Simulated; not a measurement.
# GaN (P6_3mc): N_i (6-fold void), q = −2, part 2 of 2

Wanted: the geometry of N_i (6-fold void) at charge −2 in GaN (P6_3mc), and the states that it brings. We take a cell of 72 host atoms with 1 N put in.

Plane-wave PAW DFT, r2SCAN; relaxation and single points of a defect supercell at fixed charge in a uniform background.

So far: The starting structure; Relaxation, r2SCAN.

### Step 3. Single point

Level of this step: plane-wave PAW DFT, r2SCAN; single point of a charged defect supercell on the structure relaxed with r2SCAN; PAW set soft_1.

Defect states can disperse in a cell of this size, so the energy is taken again at a 2×2×2 shifted mesh, on the relaxed structure. This run also reports how far each state near the gap is spread, and the spin density at the nuclei.

The sampling is now a 2×2×2 shifted mesh.

qm2_M1.point/input.yaml

```yaml
crystal:
  checkpoint: "../qm2_M1.relax.run"
  host: checkpoint
total_charge: -2
basis:
  ecutwfc: 500
  xc_grid: 2
hamiltonian:
  xc: r2scan
  pseudopotentials: { kind: paw, paw: { folder: soft_1 } }
kpoints:
  mp_grid: { grid: [2, 2, 2], shift: [0.5, 0.5, 0.5] }
magnetization:
  spin_polarized: true
  initial_magnetization: 1
  spin_locking: { lock_magnetization: hard }
scf:
  occupations: { method: fermi_dirac, width: 0.01 }
  max_iter: 60
output:
  forces: true
  eigenvalues: true
  charged_corrections:
    epsilon: [5.83, 5.83, 6.02]
    static_epsilon: [10.1, 10.1, 11.19]
    defect_position: [0.72109, 0.775513, 0.34375]
  eigenstates: { localisation: true }
  populations: true
  efg: {}
  band_densities: [{ bands: [v1, v1] }, { bands: [c1, c1] }]
  write_density: true
  write_potential: true
  volumetric_format: npy
  elf: true
checkpoint:
  read: "../qm2_M1.relax.run"
  write: "../qm2_M1.point.run"
  compress: false
  write_wavefunctions: false
  write_every: 100000
```

Command:

```
$ dft run input.yaml --threads 6 --pin off --max-ram 37683MiB --backend cuda --events-out ev --progress --plain --runs-dir out
```

Numbers of over 12 decimals in the logs are rounded to 6 here.

Output:

```text
[...]
crystal.checkpoint: the structure is that of <dir>, a `relax` run, at its step 13: its result, under r2scan at a charge of -2 e; 73 atoms read, 0 with a starting moment; crystal.structure_sha256 for this input is
[...]
concurrent solve slots: 4 of 6 are kept, ahead of what memory takes: no pass of the eigensolver takes more rounds on 4
[...]
GPU FFT provider: cuFFT
GPU libraries: cuBLAS 13.8.2, cuFFT 12.4.0, cuSOLVER 12.3.4
Crystal: 73 atoms, lattice volume = 818.845 Å³
Basis set: ecut = 500 eV, 20899 PW (Γ), exchange–correlation on 144×144×160 points (8 copies of the dense FFT grid, shifted against one another)
Bands: 401, of which v1, the nominal top of the filled ones, is band 328 counted from 1 (327 counted from 0)
Symmetry: 1 space group operations
[...]
k-points: 4 of 8 (time reversal used)
[...]
Stability of the state it starts from, as read at its close in the collinear treatment: not read, because the mixer in use, unlike msr1, does not test its closes by its own steps (another_mixer); its run was given moments
Starting moments: Σ|m| = 1 μB on 73 of 73 sites; this step starts from the density that it was given
[...]
GPU buffer pool allocated for 414720 grid points (all kernels)
[...]
SCF iter  10: F=-150704.735162 eV  HF=-150704.735162 eV  |F-HF|=4.39e-9  |Δ(HF+E_count)|=   6.21e-8  Δρ=1.55e-6 (↑1.44e-6 ↓1.55e-6)  dr2=3.70e-8  dr2_τ=2.76e-10  dr2_m=6.43e-10  M=1.000 μB ∫|m|=1.186 μB  ethr=1.53e-11  ⟨swp⟩=8.0  Hψ=17779  notcnv=0
SCF 1 converged in 10 iterations: F = -150704.735162 eV  dr2 = 3.70e-8
[...]
this state was not tested for a lower state beside it, because the mixer in use, unlike msr1, does not test its closes by its own steps (another_mixer; see scf.mixing.algorithm and scf.lower_state_search)
SCF converged after 10 iterations
Magnetization: 1.0000 μB (328.0000 up, 327.0000 down)
Absolute magnetization: 1.1879 μB (∫|ρ↑−ρ↓|, with the PAW one-centre terms)
[...]
Per-site moments (μB) at R_I (Å): [(-7.600349650161225e-5, 0.803315), (-3.9069861486690884e-5, 0.798213), (0.00395752, 0.797717), [... 70 left out ...]
Free energy (F): -150704.735162 eV
[...]
Internal energy: -150704.735162 eV  (E = F + TS)
E sigma→0 (E₀):  -150704.735162 eV
Fermi energy:    11.778561 (↑ 11.870878, ↓ 11.778561) eV
[...]
--- Forces (eV/Å), atoms counted from 1 ---
  atom   1  Ga    -0.02561567     0.01107645     0.01796524
  atom   2  Ga     0.02134803    -0.01273031     0.00062009
  [... 30 atoms left out ...]
  atom  33  Ga    -0.04959604    -0.04657649     0.02745503
  atom  34  Ga    -0.02008109    -0.03993487     0.03081371
  [... 6 atoms left out ...]
  atom  41  Ga     0.00324770    -0.00173445    -0.02742684
  [... 1 atom left out ...]
  atom  43  N      0.06129518    -0.04150392     0.00879445
  [... 14 atoms left out ...]
  atom  58  Ga    -0.01449031     0.00641705    -0.02769331
  [... 6 atoms left out ...]
  atom  65  Ga     0.01587431     0.05944863     0.02118579
  atom  66  Ga     0.02491141     0.03310705     0.03246089
  atom  67  N      0.02525234    -0.02650678     0.01684724
  atom  68  N     -0.01971007     0.03372488    -0.00492740
  [... 4 atoms left out ...]
  atom  73  N     -0.01468674     0.00538849    -0.03725767
  max |Σ_I F_I| component: 3.84e-3 eV/Å
--- PAW observables at the nuclei: V_zz in 10²¹ V/m², potentials from the cell's mean, atoms counted from 1 ---
  [... 64 lines on atoms farther from the defect left out ...]
  atom  33  Ga V_zz =   -11.215681   η = 0.1845   by run symmetry: allowed
            electrostatic potential = -4135.897685 V   contact ρ = 191342.496050 e/Å³   contact ρ_s (e/Å³): all electrons -0.636928, valence -0.625813
  atom  34  Ga V_zz =    -5.506227   η = 0.3782   by run symmetry: allowed
[...]
atom  41  Ga V_zz =   -10.725263   η = 0.0720   by run symmetry: allowed
[...]
atom  43  N  V_zz =    -2.261497   η = 0.0385   by run symmetry: allowed
[...]
atom  58  Ga V_zz =    -4.954211   η = 0.3875   by run symmetry: allowed
[...]
atom  65  Ga V_zz =   -11.200885   η = 0.1758   by run symmetry: allowed
[...]
atom  66  Ga V_zz =    -5.494942   η = 0.3833   by run symmetry: allowed
[...]
atom  67  N  V_zz =    -2.157766   η = 0.0994   by run symmetry: allowed
[...]
atom  68  N  V_zz =    -1.963561   η = 0.7508   by run symmetry: allowed
[...]
atom  73  N  V_zz =    +9.896855   η = 0.0185   by run symmetry: allowed
[...]
F Makov-Payne    = n/a  (the rows are of the electrons' constant alone; dft place-levels tells what screens the charge)
[...]
--- Band table (eV; the first three rows and the last of 8) ---
[...]
[... further k-points left out ...]
--- Löwdin populations: 73 sites ---
  site symbol       q [e]    m [muB]
     0     Ga     12.1659    -0.0004
     1     Ga     12.1670    -0.0002
  [... 30 atoms left out ...]
    32     Ga     12.1569    -0.0188
    33     Ga     12.1602    -0.0066
  [... 6 atoms left out ...]
    40     Ga     12.1586    -0.0184
  [... 1 atom left out ...]
    42      N      5.8287     0.0264
  [... 14 atoms left out ...]
    57     Ga     12.1625    -0.0070
  [... 6 atoms left out ...]
    64     Ga     12.1569    -0.0188
    65     Ga     12.1601    -0.0066
    66      N      5.8265     0.0370
    67      N      5.8374     0.0608
  [... 4 atoms left out ...]
    72      N      5.6995     0.7615
  spilling = 0.001858 (of n_electrons = 655.000000)
--- Band densities, each state counted as filled ---
  window                                       electrons  max residual (eV)  cut levels
  bands: [v1, v1]                    1.000000 + 1.000000             2.5e-4           0
  bands: [c1, c1]                    1.000000 + 1.000000             9.2e-5           0
```

It took 23 s on 1 × NVIDIA H100 80GB HBM3 with 6 threads of AMD EPYC 7R13 (Zen 3), shared host; peak memory 2.8 GiB.

The column dr2 measures how far the density is from self-consistency, as an energy; F and HF (Harris–Foulkes) agree once it is small.

Under r2SCAN at a 2×2×2 shifted mesh the largest force component on this structure is 0.06 eV/Å.

From eigenstates.tsv, first k-point; energies on the run's zero. The participation number counts the atoms that a state is spread over, of 73; bands count from 0.

| spin | band | energy (eV) | occupation | participation | largest share on | share |
| --- | --- | --- | --- | --- | --- | --- |
| down | 321 | 9.058 | 1.00 | 43.2 | N60 | 0.05 |
| down | 322 | 9.109 | 1.00 | 38.1 | N28 | 0.05 |
| down | 323 | 9.307 | 1.00 | 36.6 | N67 | 0.06 |
| down | 324 | 9.365 | 1.00 | 32.1 | N36 | 0.07 |
| down | 325 | 11.081 | 1.00 | 5.4 | N73 | 0.40 |
| down | 326 | 11.104 | 1.00 | 5.5 | N73 | 0.39 |
| down | 327 | 12.553 | 0.00 | 3.4 | N73 | 0.53 |
| down | 328 | 13.463 | 0.00 | 68.3 | N8 | 0.02 |
| down | 329 | 14.204 | 0.00 | 58.6 | N59 | 0.03 |
| down | 330 | 14.307 | 0.00 | 61.3 | N72 | 0.03 |
| down | 331 | 14.485 | 0.00 | 57.8 | Ga5 | 0.04 |
| up | 322 | 9.084 | 1.00 | 38.9 | N67 | 0.05 |
| up | 323 | 9.283 | 1.00 | 38.2 | N35 | 0.05 |
| up | 324 | 9.340 | 1.00 | 33.8 | N36 | 0.07 |
| up | 325 | 10.495 | 1.00 | 4.9 | N73 | 0.42 |
| up | 326 | 10.811 | 1.00 | 5.4 | N73 | 0.39 |
| up | 327 | 10.861 | 1.00 | 5.8 | N73 | 0.38 |
| up | 328 | 13.450 | 0.00 | 68.2 | N51 | 0.02 |
| up | 329 | 14.198 | 0.00 | 58.7 | N59 | 0.03 |
| up | 330 | 14.291 | 0.00 | 61.3 | N72 | 0.03 |
| up | 331 | 14.478 | 0.00 | 58.1 | Ga5 | 0.04 |
| up | 332 | 14.547 | 0.00 | 61.3 | Ga17 | 0.03 |

Under r2SCAN at the first k-point of a 2×2×2 shifted mesh, the highest filled state is spin down, spread over 5 of 73 atoms, and the lowest empty one, 1.45 eV above it, is spin down, spread over 3 of 73 atoms.

Löwdin populations of the atoms near the centre, and their excess over far atoms of the same element, which can also hold differences between inequivalent host sites (the log counts sites from 0):

| atom | distance from the centre (Å) | electrons | excess |
| --- | --- | --- | --- |
| N73 | 0.92 | 5.699 | -0.136 |
| Ga65 | 1.79 | 12.157 | -0.010 |
| Ga41 | 1.79 | 12.159 | -0.008 |
| Ga66 | 1.82 | 12.160 | -0.007 |
| N67 | 2.04 | 5.826 | -0.009 |
| N43 | 2.07 | 5.829 | -0.007 |
| N68 | 2.07 | 5.837 | 0.002 |
| Ga33 | 2.80 | 12.157 | -0.010 |

The largest moments in the atoms' spheres: N73 0.54, N68 0.05, N36 0.05, N35 0.03, N67 0.03, N60 0.03 μB.

Isotropic hyperfine couplings from the contact spin densities (Fermi contact term with core polarisation, no dipolar part), the largest:

| atom | isotope | distance from the centre (Å) | contact spin density (e/Å³) | A (MHz) |
| --- | --- | --- | --- | --- |
| Ga33 | 69Ga | 2.80 | -0.637 | -101.5 |
| Ga65 | 69Ga | 1.79 | -0.636 | -101.4 |
| Ga41 | 69Ga | 1.79 | -0.617 | -98.4 |
| Ga26 | 69Ga | 4.92 | 0.364 | 58.1 |
| Ga18 | 69Ga | 3.77 | 0.362 | 57.7 |
| N73 | 14N | 0.92 | 0.722 | 34.6 |
| Ga42 | 69Ga | 3.79 | 0.213 | 33.9 |
| Ga34 | 69Ga | 2.84 | -0.173 | -27.5 |
| Ga66 | 69Ga | 1.82 | -0.171 | -27.3 |
| Ga58 | 69Ga | 2.87 | -0.158 | -25.2 |

Spin density in the ac plane at fractional y = 0.776, through the centre, with atoms of Ga and N within 0.45 Å of it.

Values in units of 1e-2 e/Å³, 13 rows by 16 columns, each cell a mean:
```
 0.0  0.0  0.0  0.0  0.0  0.0  0.0  0.0  0.0 -0.1  0.0  0.0  0.0  0.0  0.0  0.0
 0.0  0.0  0.0  0.0  0.0  0.0  0.0  0.0  0.0  0.0  0.0  0.0  0.0  0.0  0.0  0.0
 0.0  0.0  0.0  0.0  0.0  0.0  0.0  0.0  0.0  0.0  0.0  0.0  0.0  0.0  0.0  0.0
 0.0  0.0  0.0  0.0  0.0  0.0  0.0  0.0  0.0  0.0  0.0  0.0  0.0  0.0  0.0  0.0
 0.0  0.0  0.0  0.0  0.0  0.0  0.0  0.0  0.0  0.0  0.0  0.0  0.0  0.0  0.0  0.0
 0.1  0.0  0.0  0.0  0.0  0.0  0.0  0.0 -0.1  0.0  0.0  0.0  0.0  0.0 -0.1  0.0
 0.4  0.1  0.1  0.2  0.1  0.0  0.2  0.4  0.6  2.5  0.1 -0.2 -0.2  1.8  1.6  0.8
 0.1  0.0  0.2  0.3  0.3  0.0  0.1  0.2  0.5  2.3  0.0  1.2  0.3  1.7  3.1  0.2
 0.0  0.0  0.0  0.0  0.0  0.0  0.0  0.0  0.1  0.0 -0.5  0.3 -0.2 -0.3  0.1  0.0
 0.0  0.0  0.0  0.0  0.0  0.0  0.0  0.0  0.6  0.9 -0.1  0.9  0.0  0.0  0.9  0.0
 0.0  0.0  0.0  0.0  0.0  0.0  0.0  0.0 -0.1 -0.2 -0.4 -0.3 -0.3 -0.3 -0.1  0.0
 0.0  0.0  0.0  0.0  0.0  0.0  0.0  0.0  0.0  0.0  0.0  0.0  0.0  0.0  0.0  0.0
 0.0  0.0  0.0  0.0  0.0  0.0  0.0  0.0  0.0  0.0  0.0  0.0  0.0  0.0  0.0  0.0
```
Columns run along a (9.5 Å), rows up along c (10.4 Å). Atoms in or near the plane, at fractional coordinates: Ga at (0.22, 0.25), N at (0.22, 0.44), Ga at (0.22, 0.75), N at (0.22, 0.94), Ga at (0.56, 0.25), N at (0.55, 0.45), Ga at (0.56, 0.75), N at (0.56, 0.93), Ga at (0.88, 0.25), N at (0.90, 0.45), Ga at (0.89, 0.75), N at (0.89, 0.93).

ELF in the ac plane at fractional y = 0.776, through the centre, with atoms of Ga and N within 0.45 Å of it. It is the smooth field of the valence electrons, not physical close to the nuclei.

Ten even steps from '_' (0.02) to '@' (0.81), each cell a mean:
```
--..::**@@##++@@@@--..::**@@%%##@@%%--..::**@@%%**@@%%
==..::##@@++--%%@@==..::##@@==::%%@@==..::##@@==::##@@
--__..++%%@@@@@@##::__..**@@@@%%@@##--__..++@@@@@@@@%%
..____::==++++==--..____::++******==..____::++******==
........::..__..::........::......::........::......::
--====::..______::--++==::..______::--====::..______::
++##**==..____..::++##**--..______::++##**--..______::
++##**==::::::::--**##**==::....::--**####==::......::
--====--........::======::........::==++++--..........
..::::..__________..::....__________..::::..__________
::......::------::......--++++++==::........--++++++==
--::::--##%%%%%%++::::::**@@@@@@%%++::::::--##@@@@@@%%
++::::**@@##**@@%%--..--%%@@==++@@##::..::++@@##--##@@
++..::##@@++--%%@@==..--##@@**##%%++......--%%%%++##@@
--__..++@@@@@@@@##::__..**@@@@@@**::::--::..==%%@@@@##
..____::==++++++--..____::====--::::**%%##--..--====--
........::......::........::..__..::**####==..____....
--++==::..______::--====::..______..::----::________::
**####==..______::++####==::______..::..::::..____..::
**####==::::..::--**####==::....::::======--::....::--
==++++--........::==++++--........::==++==--........::
::::::..__________..::::..__________::::::..__________
........::--==--::........::::::::............::--::..
::::::==##@@@@%%**::::::--##%%%%##++::..::--##%%%%%%++
```
Columns run along a (9.5 Å), rows up along c (10.4 Å). Atoms in or near the plane, at fractional coordinates: Ga at (0.22, 0.25), N at (0.22, 0.44), Ga at (0.22, 0.75), N at (0.22, 0.94), Ga at (0.56, 0.25), N at (0.55, 0.45), Ga at (0.56, 0.75), N at (0.56, 0.93), Ga at (0.88, 0.25), N at (0.90, 0.45), Ga at (0.89, 0.75), N at (0.89, 0.93).

ELF of down spins in the ac plane at fractional y = 0.776, through the centre, with atoms of Ga and N within 0.45 Å of it. It is the smooth field of the valence electrons, not physical close to the nuclei.

Ten even steps from '0' (0.02) to '9' (0.81), each cell a mean:
```
312697599312698798312698698
412795389412794289412794279
301589997201699897301599998
100245543100256654100256664
111121012111121112111121112
344210002354210002344210002
576410012576310002576310002
576422223676421123677421112
344311112444211112455311111
122100000121100000122100000
211123332111355542111135654
322378885222699985222379998
522697698313894597212597379
512795389413796686211488579
301599997201699962232148998
100245553100244322687413443
111121112111111012687410011
354210002344210001233210002
677410002577420002222210012
677422123677421122455321123
455311112455311112454311112
222100000122100000222100000
111123432111122221111112321
222479986222378875212378885
```
Columns run along a (9.5 Å), rows up along c (10.4 Å). Atoms in or near the plane, at fractional coordinates: Ga at (0.22, 0.25), N at (0.22, 0.44), Ga at (0.22, 0.75), N at (0.22, 0.94), Ga at (0.56, 0.25), N at (0.55, 0.45), Ga at (0.56, 0.75), N at (0.56, 0.93), Ga at (0.88, 0.25), N at (0.90, 0.45), Ga at (0.89, 0.75), N at (0.89, 0.93).

From the caveats of place-levels on the r2SCAN run of this state at a 2×2×2 shifted mesh, each cut to its opening words:

- charge −2 (1 μB): it parts from the run that its charge is read beside by 2 carriers, of which the mean alone is read, by its potential at epsilon [5.83, 5.83, 6.02], taken for [...]
- charge −2 (1 μB): its displacements don't fall off away from the defect: farther atoms stand 0.046 Å off the host's places
- charge −2 (1 μB): flagged: stability check not made

### Step 4. What came out

| Quantity | Value |
| --- | --- |
| charge | −2 |
| total moment | 1.00 μB, locked in the input |
| energy gained in the first finished relaxation of this state as set up | 7.59 eV, from the start as set up |
| largest displacement from the places given at the start | 0.92 Å |
| neighbours of N73 | Ga 1.88, Ga 1.88, Ga 1.89, N 2.41, N 2.41, N 2.42, N 2.48, N 2.48 Å |
| highest filled state at the first k-point | spin down, spread over 5 of 73 atoms |
| lowest empty state at the first k-point | 1.45 eV above it, spin down, spread over 3 of 73 atoms |
| largest moment in an atom's sphere | 0.54 μB on N73 |
| largest contact hyperfine coupling | -102 MHz (69Ga, Ga33) |

**Reading.** At charge −2 the cell relaxes by 7.59 eV from its start (a figure that depends in part on that start) in its first finished relaxation; after the last one (r2SCAN) atoms stand up to 0.92 Å from the places given at the start; at the first k-point the highest filled state is spread over 5 of 73 atoms and the lowest empty one lies 1.45 eV above it. place-levels (r2SCAN) holds charge −2 at 1 μB, and puts (−1/−2) at 4.86 eV (no change of the lowest state) and (−2/−3) at 2.88 eV (with band filling) (no change of the lowest state) above the valence top, with a gap of 2.35 eV. The energy fell by 7.588 eV from the randomly displaced start; against the sites as typed, N73 ends farthest off, by 0.92 Å, once the mean shift is taken out. N73 ends 0.92 Å from where it was put, so the defect's name tells the start alone. Against a neutral run at the same places, place-levels reads the difference in charge as narrow (1.42 Å where it is widest against the cell, wide from 1.43 Å); the carrier so read can be that of either run. Limits: r2SCAN makes the gap too small and tends to spread out bound carriers.

[Logs are printed without paths, hosts, clocks, repeated set-up lines and the standing remarks that a program may print on its own settings, such as how far it seeks lower states.]

[Hosts, paths, dates, database ids (printed as entryN), source tags and the programs' standing remarks are cut or masked in the printed files.]

[A defect's name tells the site on which it was built; relaxed atoms can leave that site.]

[For some hosts the program warned that the k-mesh of the response run may be too coarse for force constants and the static dielectric constant; such warnings are not shown here.]
